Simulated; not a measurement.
# Straining ZrO2 (P2_1/c): density functionals against G0W0

Does the cheap functional get the change of gap under strain right for ZrO2 (P2_1/c)?

Calculated with an electronic-structure code; a semilocal functional, HSE06 and G0W0, plane waves, PAW.

This is a report of a sequence of runs, with most program output left out.

### 1. The starting structure

Symmetry: P2_1/c, No. 14, monoclinic system. Conventional cell: a = 5.146 Å, b = 5.208 Å, c = 5.315 Å, α = 90.00°, β = 99.25°, γ = 90.00°. Zr has 7 O at 2.05 to 2.25 Å nearest. Nearest to O lie 3 Zr at 2.05 to 2.17 Å. Nearest to O lie 4 Zr at 2.15 to 2.25 Å. Farther neighbours and most contacts between anions are not listed.

The cell is from the Crystallography Open Database; the positions were relaxed with PBE.

### 2. Unstrained: PBE

This step: DFT, PBE, plane waves, PAW; PAW set soft_1.

Contents of input.yaml:

```yaml
crystal:
  lattice:
    - [5.1462, 0.0, 0.0]
    - [0.0, 5.2082, 0.0]
    - [-0.8543355407, 0.0, 5.2463940982]
  atoms:
    - { symbol: Zr, position: [0.2766254888, 0.0422787286, 0.2097605833] }
    - { symbol: Zr, position: [0.7233745112, 0.5422787286, 0.2902394167] }
    - { symbol: Zr, position: [0.7233745112, 0.9577212714, 0.7902394167] }
    - { symbol: Zr, position: [0.2766254888, 0.4577212714, 0.7097605833] }
    - { symbol: O, position: [0.0707188244, 0.3367940475, 0.340826269] }
    - { symbol: O, position: [0.9292811756, 0.8367940475, 0.159173731] }
    - { symbol: O, position: [0.9292811756, 0.6632059525, 0.659173731] }
    - { symbol: O, position: [0.0707188244, 0.1632059525, 0.840826269] }
    - { symbol: O, position: [0.4480860897, 0.7577566203, 0.4791448355] }
    - { symbol: O, position: [0.5519139103, 0.2577566203, 0.0208551645] }
    - { symbol: O, position: [0.5519139103, 0.2422433797, 0.5208551645] }
    - { symbol: O, position: [0.4480860897, 0.7422433797, 0.9791448355] }
kpoints:
  mp_grid: { grid: [4, 4, 4] }
  band_path:
    path:
      - [0.0, 0.0, 0.0]
      - [0.0, 0.5, 0.0]
      - [0.0, 0.5, 0.5]
      - [0.0, 0.0, 0.5]
      - [-0.5, 0.0, 0.5]
      - [-0.5, 0.5, 0.5]
      - [-0.5, 0.5, 0.0]
      - [-0.5, 0.0, 0.0]
    npoints: 1
hamiltonian:
  xc: pbe
  pseudopotentials: { kind: paw, paw: { folder: soft_1 } }
scf:
  occupations: { method: fermi_dirac, width: 0.02 }
  n_extra_bands: 8
output:
  eigenvalues: true
```

Started as:

```console
> dft run input.yaml --threads 2 --pin off --max-ram 73728MiB --backend cuda --events-out ev --progress --plain --runs-dir out --devices 1 --max-vram 13GiB
```

Run time: 5.9 s. Hardware: 1 × NVIDIA H100 80GB HBM3 (shared by 6 runs) with 2 threads of AMD EPYC 7R13 (Zen 3), shared host; peak memory 0.93 GiB; 3.9 s of CPU time.

Numbers from this step:

- gap: 3.663 eV
- valence top at: Γ
- conduction bottom at: Y_2
- least direct gap: 3.736 eV

The gap is indirect, with the least direct gap 0.07 eV higher.

### 3. Unstrained: G0W0

G0W0 replaces the xc potential by the self-energy, built once from these orbitals. Only a window of levels is corrected, while the sums run over the empty bands that the input names. This step takes PAW set soft_1 files.

This step: G0W0 on PBE, plane waves, PAW; PAW set soft_1.

input.yaml, as its differences from that of step 2:

```diff
@@ -20,13 +20,2 @@
   mp_grid: { grid: [4, 4, 4] }
-  band_path:
-    path:
-      - [0.0, 0.0, 0.0]
-      - [0.0, 0.5, 0.0]
-      - [0.0, 0.5, 0.5]
-      - [0.0, 0.0, 0.5]
-      - [-0.5, 0.0, 0.5]
-      - [-0.5, 0.5, 0.5]
-      - [-0.5, 0.5, 0.0]
-      - [-0.5, 0.0, 0.0]
-    npoints: 1
 hamiltonian:
@@ -35,5 +24,8 @@
 scf:
-  occupations: { method: fermi_dirac, width: 0.02 }
-  n_extra_bands: 8
-output:
-  eigenvalues: true
+  occupations: { method: fixed }
+gw:
+  n_empty_bands: 528
+  ecut_chi: 140
+  qp_bands: [v4, c4]
+  qp_kpoints: band_edges
+  screening: { model: contour_deformation }
```

Wall time 84 s (1 × NVIDIA H100 80GB HBM3 (shared by 6 runs) with 2 threads); peak memory 3.1 GiB; 2.2 min of CPU time.

This step gave:

| Item | Value |
| --- | --- |
| bands summed | 576 |
| RPA ε∞ on this mesh (eigenvalues) | 4.727, 5.185, 5.194 |
| plane waves in the screening matrix | 511 |
| q-points in the mesh | 64 |
| G0W0 gap on the mesh | 5.113 eV |
| k of the valence top | 0, 0, 0 |
| k of the conduction bottom | -0.5, 0, 0 |
| starting gap on the mesh | 3.663 eV |
| Z at the valence top | 0.7470 |
| Z at the conduction bottom | 0.8033 |
| least direct G0W0 gap on the computed points | 5.193 eV |

The gap on the mesh goes from 3.66 eV to 5.11 eV, a correction of +1.45 eV. Between the two edge states, bare exchange in place of the xc potential would open the gap by 10.96 eV, and correlation takes back 9.51 eV.

### 4. Unstrained: HSE06

HSE06 mixes in a quarter of exact exchange at short range. Exchange couples all pairs of k points, which makes a full band path dear, so levels are read on the mesh and at chosen points.

This step: DFT, HSE06, plane waves, PAW; PAW set soft_1.

input.yaml, as its differences from that of step 3:

```diff
@@ -20,4 +20,15 @@
   mp_grid: { grid: [4, 4, 4] }
+  band_path:
+    path:
+      - [0.0, 0.0, 0.0]
+      - [0.0, 0.5, 0.0]
+      - [0.0, 0.5, 0.5]
+      - [0.0, 0.0, 0.5]
+      - [-0.5, 0.0, 0.5]
+      - [-0.5, 0.5, 0.5]
+      - [-0.5, 0.5, 0.0]
+      - [-0.5, 0.0, 0.0]
+    npoints: 1
 hamiltonian:
-  xc: pbe
+  xc: hse06
   pseudopotentials: { kind: paw, paw: { folder: soft_1 } }
@@ -25,7 +36,4 @@
   occupations: { method: fixed }
-gw:
-  n_empty_bands: 528
-  ecut_chi: 140
-  qp_bands: [v4, c4]
-  qp_kpoints: band_edges
-  screening: { model: contour_deformation }
+  n_extra_bands: 8
+output:
+  eigenvalues: true
```

The job ended after 54 s (1 × NVIDIA H100 80GB HBM3 (shared by 6 runs) with 2 threads; peak memory 1.8 GiB; 81 s of CPU time).

Numbers from this step:

```yaml
gap: 5.207 eV
valence_top_at: Γ
conduction_bottom_at: Y_2
least_direct_gap: 5.282 eV
exact_exchange_fraction: 0.25
```

The gap stands +1.54 eV against PBE.

### 5. Hydrostatic +2.0 %: PBE

This step: DFT, PBE, plane waves, PAW; PAW set soft_1.

The cell differs from the one that the last finished run ended in (a 5.146 → 5.249 Å, b 5.208 → 5.312 Å, c 5.315 → 5.422 Å).

input.yaml, the sections that differ from step 4:

```yaml
crystal:
  lattice:
    - [5.249124, 0.0, 0.0]
    - [0.0, 5.312364, 0.0]
    - [-0.8714222515, 0.0, 5.3513219802]
  atoms:
    - { symbol: Zr, position: [0.273977771, 0.0460018132, 0.2115648076] }
    - { symbol: Zr, position: [0.726022229, 0.5460018132, 0.2884351924] }
    - { symbol: Zr, position: [0.726022229, 0.9539981868, 0.7884351924] }
    - { symbol: Zr, position: [0.273977771, 0.4539981868, 0.7115648076] }
    - { symbol: O, position: [0.0632751221, 0.3235092579, 0.3541282463] }
    - { symbol: O, position: [0.9367248779, 0.8235092579, 0.1458717537] }
    - { symbol: O, position: [0.9367248779, 0.6764907421, 0.6458717537] }
    - { symbol: O, position: [0.0632751221, 0.1764907421, 0.8541282463] }
    - { symbol: O, position: [0.4558469811, 0.7574254706, 0.4696816275] }
    - { symbol: O, position: [0.5441530189, 0.2574254706, 0.0303183725] }
    - { symbol: O, position: [0.5441530189, 0.2425745294, 0.5303183725] }
    - { symbol: O, position: [0.4558469811, 0.7425745294, 0.9696816275] }
hamiltonian:
  xc: pbe
  pseudopotentials: { kind: paw, paw: { folder: soft_1 } }
scf:
  occupations: { method: fermi_dirac, width: 0.02 }
  n_extra_bands: 8
# kpoints, output: as in step 4
```

Elapsed: 3.7 s, on 1 × NVIDIA H100 80GB HBM3 (shared by 6 runs) with 2 threads; peak memory 0.94 GiB; 2.7 s of CPU time.

This step gave:

| Property | Result |
| --- | --- |
| gap | 3.687 eV |
| valence top at | Γ |
| conduction bottom at | Y_2 |
| least direct gap | 3.749 eV |

The gap is indirect, with the least direct gap 0.06 eV higher.

### 6. Hydrostatic +2.0 %: G0W0

This step: G0W0 on PBE, plane waves, PAW; PAW set soft_1.

input.yaml, as its differences from that of step 5:

```diff
@@ -20,13 +20,2 @@
   mp_grid: { grid: [4, 4, 4] }
-  band_path:
-    path:
-      - [0.0, 0.0, 0.0]
-      - [0.0, 0.5, 0.0]
-      - [0.0, 0.5, 0.5]
-      - [0.0, 0.0, 0.5]
-      - [-0.5, 0.0, 0.5]
-      - [-0.5, 0.5, 0.5]
-      - [-0.5, 0.5, 0.0]
-      - [-0.5, 0.0, 0.0]
-    npoints: 1
 hamiltonian:
@@ -35,5 +24,8 @@
 scf:
-  occupations: { method: fermi_dirac, width: 0.02 }
-  n_extra_bands: 8
-output:
-  eigenvalues: true
+  occupations: { method: fixed }
+gw:
+  n_empty_bands: 528
+  ecut_chi: 140
+  qp_bands: [v4, c4]
+  qp_kpoints: band_edges
+  screening: { model: contour_deformation }
```

Wall time 2.4 min (1 × NVIDIA H100 80GB HBM3 (shared by 6 runs) with 2 threads); peak memory 3.3 GiB.

This step gave:

```
bands summed                                 : 576
RPA ε∞ on this mesh (eigenvalues)            : 4.712, 5.115, 5.157
plane waves in the screening matrix          : 559
G0W0 gap on the mesh                         : 5.124 eV
k of the valence top                         : 0, 0, 0
k of the conduction bottom                   : -0.5, 0, 0
starting gap on the mesh                     : 3.687 eV
least direct G0W0 gap on the computed points : 5.194 eV
```

The gap on the mesh goes from 3.69 eV to 5.12 eV, a correction of +1.44 eV. Between the two edge states, bare exchange in place of the xc potential would open the gap by 10.99 eV, and correlation takes back 9.55 eV.

### 7. Hydrostatic +2.0 %: HSE06

This step: DFT, HSE06, plane waves, PAW; PAW set soft_1.

input.yaml, as its differences from that of step 6:

```diff
@@ -20,4 +20,15 @@
   mp_grid: { grid: [4, 4, 4] }
+  band_path:
+    path:
+      - [0.0, 0.0, 0.0]
+      - [0.0, 0.5, 0.0]
+      - [0.0, 0.5, 0.5]
+      - [0.0, 0.0, 0.5]
+      - [-0.5, 0.0, 0.5]
+      - [-0.5, 0.5, 0.5]
+      - [-0.5, 0.5, 0.0]
+      - [-0.5, 0.0, 0.0]
+    npoints: 1
 hamiltonian:
-  xc: pbe
+  xc: hse06
   pseudopotentials: { kind: paw, paw: { folder: soft_1 } }
@@ -25,7 +36,4 @@
   occupations: { method: fixed }
-gw:
-  n_empty_bands: 528
-  ecut_chi: 140
-  qp_bands: [v4, c4]
-  qp_kpoints: band_edges
-  screening: { model: contour_deformation }
+  n_extra_bands: 8
+output:
+  eigenvalues: true
```

The job ended after 56 s (1 × NVIDIA H100 80GB HBM3 (shared by 6 runs) with 2 threads; peak memory 1.8 GiB; 85 s of CPU time).

Numbers from this step:

```yaml
gap: 5.227 eV
valence_top_at: Γ
conduction_bottom_at: Y_2
least_direct_gap: 5.294 eV
```

The gap stands +1.54 eV against PBE.

### 8. Hydrostatic +1.5 %: PBE

This step: DFT, PBE, plane waves, PAW; PAW set soft_1.

The cell differs from the one that the last finished run ended in (a 5.249 → 5.223 Å, b 5.312 → 5.286 Å, c 5.422 → 5.395 Å).

input.yaml, the sections that differ from step 7:

```yaml
crystal:
  lattice:
    - [5.223393, 0.0, 0.0]
    - [0.0, 5.286323, 0.0]
    - [-0.8671505738, 0.0, 5.3250900097]
  atoms:
    - { symbol: Zr, position: [0.2746844986, 0.044744581, 0.2109170694] }
    - { symbol: Zr, position: [0.7253155014, 0.544744581, 0.2890829306] }
    - { symbol: Zr, position: [0.7253155014, 0.955255419, 0.7890829306] }
    - { symbol: Zr, position: [0.2746844986, 0.455255419, 0.7109170694] }
    - { symbol: O, position: [0.0642869805, 0.3251809003, 0.351942865] }
    - { symbol: O, position: [0.9357130195, 0.8251809003, 0.148057135] }
    - { symbol: O, position: [0.9357130195, 0.6748190997, 0.648057135] }
    - { symbol: O, position: [0.0642869805, 0.1748190997, 0.851942865] }
    - { symbol: O, position: [0.4538477298, 0.7571735995, 0.4725326292] }
    - { symbol: O, position: [0.5461522702, 0.2571735995, 0.0274673708] }
    - { symbol: O, position: [0.5461522702, 0.2428264005, 0.5274673708] }
    - { symbol: O, position: [0.4538477298, 0.7428264005, 0.9725326292] }
hamiltonian:
  xc: pbe
  pseudopotentials: { kind: paw, paw: { folder: soft_1 } }
scf:
  occupations: { method: fermi_dirac, width: 0.02 }
  n_extra_bands: 8
# kpoints, output: as in step 7
```

Run time: 5.4 s. Hardware: 1 × NVIDIA H100 80GB HBM3 (shared by 6 runs) with 2 threads; peak memory 0.94 GiB.

Numbers from this step:

```yaml
gap: 3.671 eV
valence_top_at: Γ
conduction_bottom_at: Y_2
least_direct_gap: 3.737 eV
```

The gap is indirect, with the least direct gap 0.07 eV higher.

### 9. Hydrostatic +1.5 %: G0W0

This step: G0W0 on PBE, plane waves, PAW; PAW set soft_1.

input.yaml, as its differences from that of step 8:

```diff
@@ -20,13 +20,2 @@
   mp_grid: { grid: [4, 4, 4] }
-  band_path:
-    path:
-      - [0.0, 0.0, 0.0]
-      - [0.0, 0.5, 0.0]
-      - [0.0, 0.5, 0.5]
-      - [0.0, 0.0, 0.5]
-      - [-0.5, 0.0, 0.5]
-      - [-0.5, 0.5, 0.5]
-      - [-0.5, 0.5, 0.0]
-      - [-0.5, 0.0, 0.0]
-    npoints: 1
 hamiltonian:
@@ -35,5 +24,8 @@
 scf:
-  occupations: { method: fermi_dirac, width: 0.02 }
-  n_extra_bands: 8
-output:
-  eigenvalues: true
+  occupations: { method: fixed }
+gw:
+  n_empty_bands: 528
+  ecut_chi: 140
+  qp_bands: [v4, c4]
+  qp_kpoints: band_edges
+  screening: { model: contour_deformation }
```

Run time: 68 s. Hardware: 1 × NVIDIA H100 80GB HBM3 (shared by 6 runs) with 2 threads; peak memory 3.2 GiB; 1.7 min of CPU time.

This step gave:

- bands summed: 576
- RPA ε∞ on this mesh (eigenvalues): 4.718, 5.134, 5.165
- plane waves in the screening matrix: 555
- G0W0 gap on the mesh: 5.109 eV
- k of the valence top: 0, 0, 0
- k of the conduction bottom: -0.5, 0, 0
- starting gap on the mesh: 3.671 eV
- least direct G0W0 gap on the computed points: 5.183 eV

The gap on the mesh goes from 3.67 eV to 5.11 eV, a correction of +1.44 eV. Between the two edge states, bare exchange in place of the xc potential would open the gap by 10.98 eV, and correlation takes back 9.54 eV.

### 10. Hydrostatic +1.5 %: HSE06

This step: DFT, HSE06, plane waves, PAW; PAW set soft_1.

input.yaml, as its differences from that of step 9:

```diff
@@ -20,4 +20,15 @@
   mp_grid: { grid: [4, 4, 4] }
+  band_path:
+    path:
+      - [0.0, 0.0, 0.0]
+      - [0.0, 0.5, 0.0]
+      - [0.0, 0.5, 0.5]
+      - [0.0, 0.0, 0.5]
+      - [-0.5, 0.0, 0.5]
+      - [-0.5, 0.5, 0.5]
+      - [-0.5, 0.5, 0.0]
+      - [-0.5, 0.0, 0.0]
+    npoints: 1
 hamiltonian:
-  xc: pbe
+  xc: hse06
   pseudopotentials: { kind: paw, paw: { folder: soft_1 } }
@@ -25,7 +36,4 @@
   occupations: { method: fixed }
-gw:
-  n_empty_bands: 528
-  ecut_chi: 140
-  qp_bands: [v4, c4]
-  qp_kpoints: band_edges
-  screening: { model: contour_deformation }
+  n_extra_bands: 8
+output:
+  eigenvalues: true
```

Wall time 52 s (1 × NVIDIA H100 80GB HBM3 (shared by 6 runs) with 2 threads); peak memory 1.8 GiB; 77 s of CPU time.

Numbers from this step:

```yaml
gap: 5.211 eV
valence_top_at: Γ
conduction_bottom_at: Y_2
least_direct_gap: 5.281 eV
```

The gap stands +1.54 eV against PBE.

### 11. Uniaxial along z -1.5 %: PBE

This step: DFT, PBE, plane waves, PAW; PAW set soft_1.

The cell differs from the one that the last finished run ended in (a 5.223 → 5.146 Å, b 5.286 → 5.208 Å, c 5.395 → 5.238 Å).

Contents of input.yaml:

```yaml
crystal:
  lattice:
    - [5.1462, 0.0, 0.0]
    - [0.0, 5.2082, 0.0]
    - [-0.8543355407, 0.0, 5.1676981867]
  atoms:
    - { symbol: Zr, position: [0.2765408061, 0.0412062192, 0.20930928] }
    - { symbol: Zr, position: [0.7234591939, 0.5412062192, 0.29069072] }
    - { symbol: Zr, position: [0.7234591939, 0.9587937808, 0.79069072] }
    - { symbol: Zr, position: [0.2765408061, 0.4587937808, 0.70930928] }
    - { symbol: O, position: [0.0766206961, 0.349990876, 0.3285872643] }
    - { symbol: O, position: [0.9233793039, 0.849990876, 0.1714127357] }
    - { symbol: O, position: [0.9233793039, 0.650009124, 0.6714127357] }
    - { symbol: O, position: [0.0766206961, 0.150009124, 0.8285872643] }
    - { symbol: O, position: [0.4474265749, 0.7586224544, 0.4826461228] }
    - { symbol: O, position: [0.5525734251, 0.2586224544, 0.0173538772] }
    - { symbol: O, position: [0.5525734251, 0.2413775456, 0.5173538772] }
    - { symbol: O, position: [0.4474265749, 0.7413775456, 0.9826461228] }
kpoints:
  mp_grid: { grid: [4, 4, 4] }
  band_path:
    path:
      - [0.0, 0.0, 0.0]
      - [0.0, 0.5, 0.0]
      - [0.0, 0.5, 0.5]
      - [0.0, 0.0, 0.5]
      - [-0.5, 0.0, 0.5]
      - [-0.5, 0.5, 0.5]
      - [-0.5, 0.5, 0.0]
      - [-0.5, 0.0, 0.0]
    npoints: 1
hamiltonian:
  xc: pbe
  pseudopotentials: { kind: paw, paw: { folder: soft_1 } }
scf:
  occupations: { method: fermi_dirac, width: 0.02 }
  n_extra_bands: 8
output:
  eigenvalues: true
  write_density: true
  write_potential: true
  elf: true
  volumetric_format: npy
```

Wall time 6.3 s (1 × NVIDIA H100 80GB HBM3 (shared by 6 runs) with 2 threads); peak memory 0.94 GiB; 3.5 s of CPU time.

Numbers from this step:

```yaml
gap: 3.726 eV
valence_top_at: Γ
conduction_bottom_at: Y_2
least_direct_gap: 3.807 eV
```

The gap is indirect, with the least direct gap 0.08 eV higher.

### 12. Uniaxial along z -1.5 %: G0W0

This step: G0W0 on PBE, plane waves, PAW; PAW set soft_1.

input.yaml, the sections that differ from step 11:

```yaml
kpoints:
  mp_grid: { grid: [4, 4, 4] }
scf:
  occupations: { method: fixed }
gw:
  n_empty_bands: 528
  ecut_chi: 140
  qp_bands: [v4, c4]
  qp_kpoints: band_edges
  screening: { model: contour_deformation }
# crystal, hamiltonian: as in step 11
# output: removed
```

Run time: 1.9 min. Hardware: 1 × NVIDIA H100 80GB HBM3 (shared by 6 runs) with 2 threads; peak memory 3 GiB; 3 min of CPU time.

This step gave:

- bands summed: 576
- RPA ε∞ on this mesh (eigenvalues): 4.721, 5.215, 5.263
- plane waves in the screening matrix: 501
- G0W0 gap on the mesh: 5.184 eV
- k of the valence top: 0, 0, 0
- k of the conduction bottom: -0.5, 0, 0
- starting gap on the mesh: 3.726 eV
- least direct G0W0 gap on the computed points: 5.272 eV

The gap on the mesh goes from 3.73 eV to 5.18 eV, a correction of +1.46 eV. Between the two edge states, bare exchange in place of the xc potential would open the gap by 10.97 eV, and correlation takes back 9.51 eV.

### 13. Uniaxial along z -1.5 %: HSE06

This step: DFT, HSE06, plane waves, PAW; PAW set soft_1.

input.yaml, as its differences from that of step 12:

```diff
@@ -20,4 +20,15 @@
   mp_grid: { grid: [4, 4, 4] }
+  band_path:
+    path:
+      - [0.0, 0.0, 0.0]
+      - [0.0, 0.5, 0.0]
+      - [0.0, 0.5, 0.5]
+      - [0.0, 0.0, 0.5]
+      - [-0.5, 0.0, 0.5]
+      - [-0.5, 0.5, 0.5]
+      - [-0.5, 0.5, 0.0]
+      - [-0.5, 0.0, 0.0]
+    npoints: 1
 hamiltonian:
-  xc: pbe
+  xc: hse06
   pseudopotentials: { kind: paw, paw: { folder: soft_1 } }
@@ -25,7 +36,4 @@
   occupations: { method: fixed }
-gw:
-  n_empty_bands: 528
-  ecut_chi: 140
-  qp_bands: [v4, c4]
-  qp_kpoints: band_edges
-  screening: { model: contour_deformation }
+  n_extra_bands: 8
+output:
+  eigenvalues: true
```

Wall time 57 s (1 × NVIDIA H100 80GB HBM3 (shared by 6 runs) with 2 threads); peak memory 1.8 GiB.

This step gave:

```yaml
gap: 5.279 eV
valence_top_at: Γ
conduction_bottom_at: Y_2
least_direct_gap: 5.361 eV
```

The gap stands +1.55 eV against PBE.

[end of part 1 of 2]

[Paths, hosts, dates, memory and timing lines, banners, echoed tables and standing remarks are left out of the program output.]

[Logs are printed without paths, hosts, clocks, repeated set-up lines and the standing remarks that a program may print on its own settings, such as how far it seeks lower states.]

[Runs of the session that timed out or met a known fault of the program may be left out.]

[Cells called generated may have been cut or substituted from an entry of the Crystallography Open Database or the Materials Project.]

[Hosts, paths, dates, database ids (printed as entryN), source tags and the programs' standing remarks are cut or masked in the printed files.]
